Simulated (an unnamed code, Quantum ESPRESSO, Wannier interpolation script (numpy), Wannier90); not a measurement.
# Do two codes agree on the Hall response of Ni?, part 2 of 2

Aim: run one cell of Ni through two programs and see how far the Hall conductivities agree.

unnamed code, and Quantum ESPRESSO with Wannier90; PBEsol, plane waves, spinors with spin–orbit coupling; Wannier interpolation.

So far. Step 4 (Sums over the zone): On the meshes from coarse to fine the spin Hall component z:xy at 300 K reads 1305, 1319 and 1317 (hbar/e) S/cm. The last step changes it by under 1 %, so at the Fermi energy the sum has settled for this model. Step 5 (SCF on spinors, Quantum ESPRESSO): The run ends ferromagnetic, in the typed pattern.

**9. Interpolation on dense meshes**

The same sums are made on Wannier90's model.

A script takes Wannier90's subspace and gauge as they are, with no iterations of its own, and reads the exact spin matrices. Pairs of states closer than 0.02 eV are damped in the spin and orbital sums (the key broadening serves the optics alone). Meshes are rounded to multiples of the Wannier mesh, and the results are averaged over the point group, which imposes its zeros and equalities. Vectors are given as (σ_yz, σ_zx, σ_xy). The axis is that of the majority spin, which the programs print as a positive magnetization (up less down electrons); the magnetic moment of electrons points against their spin, so papers that count along it give the other sign.

Input file berry.in:

```
seed = w
model = wannier90
reduce_mesh = true
fermi_energy = 18.31163
temperature = 300
threads = 4
electrons = 10
moments = -0.000 0.000 0.759
meshes = 49 49 49  105 105 105  154 154 154
outer_window = 8.96 59.66
frozen_window = 8.96 21.31
broadening = 0.1
plane = -0.0 -0.5 -0.5  0 1 0  0 0 1
plane_points = 61
node_window = 0.2
node_mesh = 14
```

Command:

```
python berry.py berry.in
```

The job ended after 3.1 min (4 threads of Arm Neoverse N1, shared host; peak memory 0.39 GiB).

The model follows the run's bands within 1.5 eV of the Fermi energy to 14 meV r.m.s. and 96 meV at worst, inside the 50 and 400 meV that were set as limits.

On the meshes from coarse to fine the Hall conductivity along the spin axis at 300 K reads 2251, 2493 and 2301 S/cm. The last step changes it by about 8 %.

On the meshes from coarse to fine the spin Hall component z:xy at 300 K reads 1308, 1322 and 1316 (hbar/e) S/cm. The last step changes it by under 1 %, so at the Fermi energy the sum has settled for this model.

**10. Side by side**

Potentials: norm-conserving in the unnamed code, norm-conserving in Quantum ESPRESSO (the same PseudoDojo files). Cutoffs 1070 and 1129.3 eV, self-consistent meshes 10×10×10 and 10×10×10, smearing 0.05 and 0.05 eV.

| quantity | unnamed code | Quantum ESPRESSO |
| --- | --- | --- |
| Hall conductivity along the spin axis (S/cm) | 2306 | 2301 |
| spin Hall conductivity ((hbar/e) S/cm) | 1317 | 1316 |
| miss along the path near the Fermi energy, r.m.s. (eV) | 0.01299 | 0.0137 |

The runs together. The anomalous Hall conductivity by shift of the Fermi energy, zero at the neutral filling:

```
shift of the Fermi energy (eV)  unnamed (S/cm)  Quantum ESPRESSO (S/cm)
                         -1.50          -1326                    -1351
                         -1.40           -624                     -670
                         -1.35           -409                     -417
                         -1.25           -574                     -564
                         -1.20           -698                     -682
                         -1.10          -1104                    -1088
                         -1.00          -1573                    -1568
                         -0.95          -1876                    -1891
                         -0.85          -2598                    -2600
                         -0.75          -2786                    -2768
                         -0.70          -2638                    -2633
                         -0.60          -1401                    -1410
                         -0.55           -870                     -871
                         -0.45           -460                     -462
                         -0.35           -200                     -202
                         -0.30          -56.4                    -68.2
                         -0.20            361                      323
                         -0.10           1197                     1215
                         -0.05           1876                     1890
                          0.00           2306                     2301
                          0.05           2157                     2150
                          0.10           1757                     1760
                          0.20           1332                     1326
                          0.30            852                      844
                          0.35            631                      625
                          0.45            341                      339
                          0.55            244                      243
                          0.60            214                      213
                          0.70            169                      169
                          0.75            152                      152
                          0.85            125                      125
                          0.95            105                      105
                          1.00           96.8                     96.6
                          1.10           82.9                     82.7
                          1.20           71.9                     71.7
                          1.25           67.2                       67
                          1.35             59                     58.9
                          1.40           55.5                     55.4
                          1.50           49.3                     49.2
```

**11. Size in conductance quanta**

The volume an atom is 10.94 Å³, and its cube root, d = 2.22 Å, serves as a length scale. One conductance quantum over that length gives (e²/h)/d = 3.874×10⁻⁵ S / 2.22×10⁻⁸ cm = 1745 S/cm. The computed 2301 S/cm is 1.32 of that. For a sample with a resistivity of 50 μΩ cm (σ = 2×10⁴ S/cm, a value assumed for the example) the Hall angle would be 2301/20000 = 12 %.

**12. Summary of results**

```json
{
 "Hall conductivity along the spin axis, the unnamed code": "2306 S/cm",
 "Hall conductivity along the spin axis, Quantum ESPRESSO": "2301 S/cm",
 "spin Hall conductivity, the unnamed code": "1317 (hbar/e) S/cm",
 "spin Hall conductivity, Quantum ESPRESSO": "1316 (hbar/e) S/cm"
}
```

**Reading.** The Hall conductivities, 2306 and 2301, differ by 0.22 % of the larger, which lies inside the last mesh step of the sums (192), so no difference between the programs is shown. The spin Hall conductivities, 1317 and 1316, differ by 0.076 % of the larger. A shift of the Fermi energy by ±0.1 eV moves the largest component of the unnamed-code model between 1197 and 2306 S/cm, so doping, disorder or another functional can change it much. Leaving out the off-diagonal position elements (the tight-binding limit) moves the Hall vector by 0.017 %. Over the scan the two curves (xy) lie furthest apart at a shift of -0.25 eV (120 against 63.1), which is 2.0 % of the larger curve's peak. Both models are summed by one script on like meshes, so this tests the states and the Wannier functions, not the sum. The spin operators differ too: projected for the unnamed code, exact for Quantum ESPRESSO. postw90, at 0 K, on coarse meshes and at the typed Fermi energy, gives a Hall vector of (-1, -1, 768) S/cm on 35×35×35 and a spin Hall component z:xy of 1098 on 42×42×42; sums at 0 K on such meshes scatter widely, and this one lies far from the dense value. The self-consistent runs give net moments of 0.72 and 0.72 μB a cell. In the results only the spin Hall component with the spin along the moments is given; where spin–orbit splittings are small, it also hangs on the damping of close pairs (0.02 eV here). Only the intrinsic part is computed; wherever there are carriers, scattering adds side-jump and skew parts of either sign. The typed magnetic state was kept.

Computed beside measured (counted along the magnetisation):

```csv
run,computed (S/cm),measured,ratio
unnamed code,-2306,-646,3.57
Quantum ESPRESSO,-2301,-646,3.56
```

How well it matches: The last run gives 3.56 of the measured value, a clear miss. The cited paper computes -2203 S/cm itself, close to the value here, so the miss is not peculiar to this run. The direction of the moments in the measurement isn't matched here. Measured values hold side-jump and skew-scattering parts, disorder and temperature, and differ between samples; the intrinsic part is sensitive to where the functional puts states near the Fermi energy.

[Logs and program files are shortened in this print: banners, set-up blocks, solver, clock and traceback lines can be left out without a mark of their own.]

[Logs are printed without paths, hosts, clocks, repeated set-up lines and the standing remarks that a program may print on its own settings, such as how far it seeks lower states.]

[Hosts, paths, dates, database ids (printed as entryN), source tags and the programs' standing remarks are cut or masked in the printed files.]

[Where a cell is said to come from a database of computed structures, the database is the Materials Project.]

[Lattice constants of own cells that a recipe calls measured were typed without a cited source.]

[This study's Quantum ESPRESSO runs used version 7.5.]
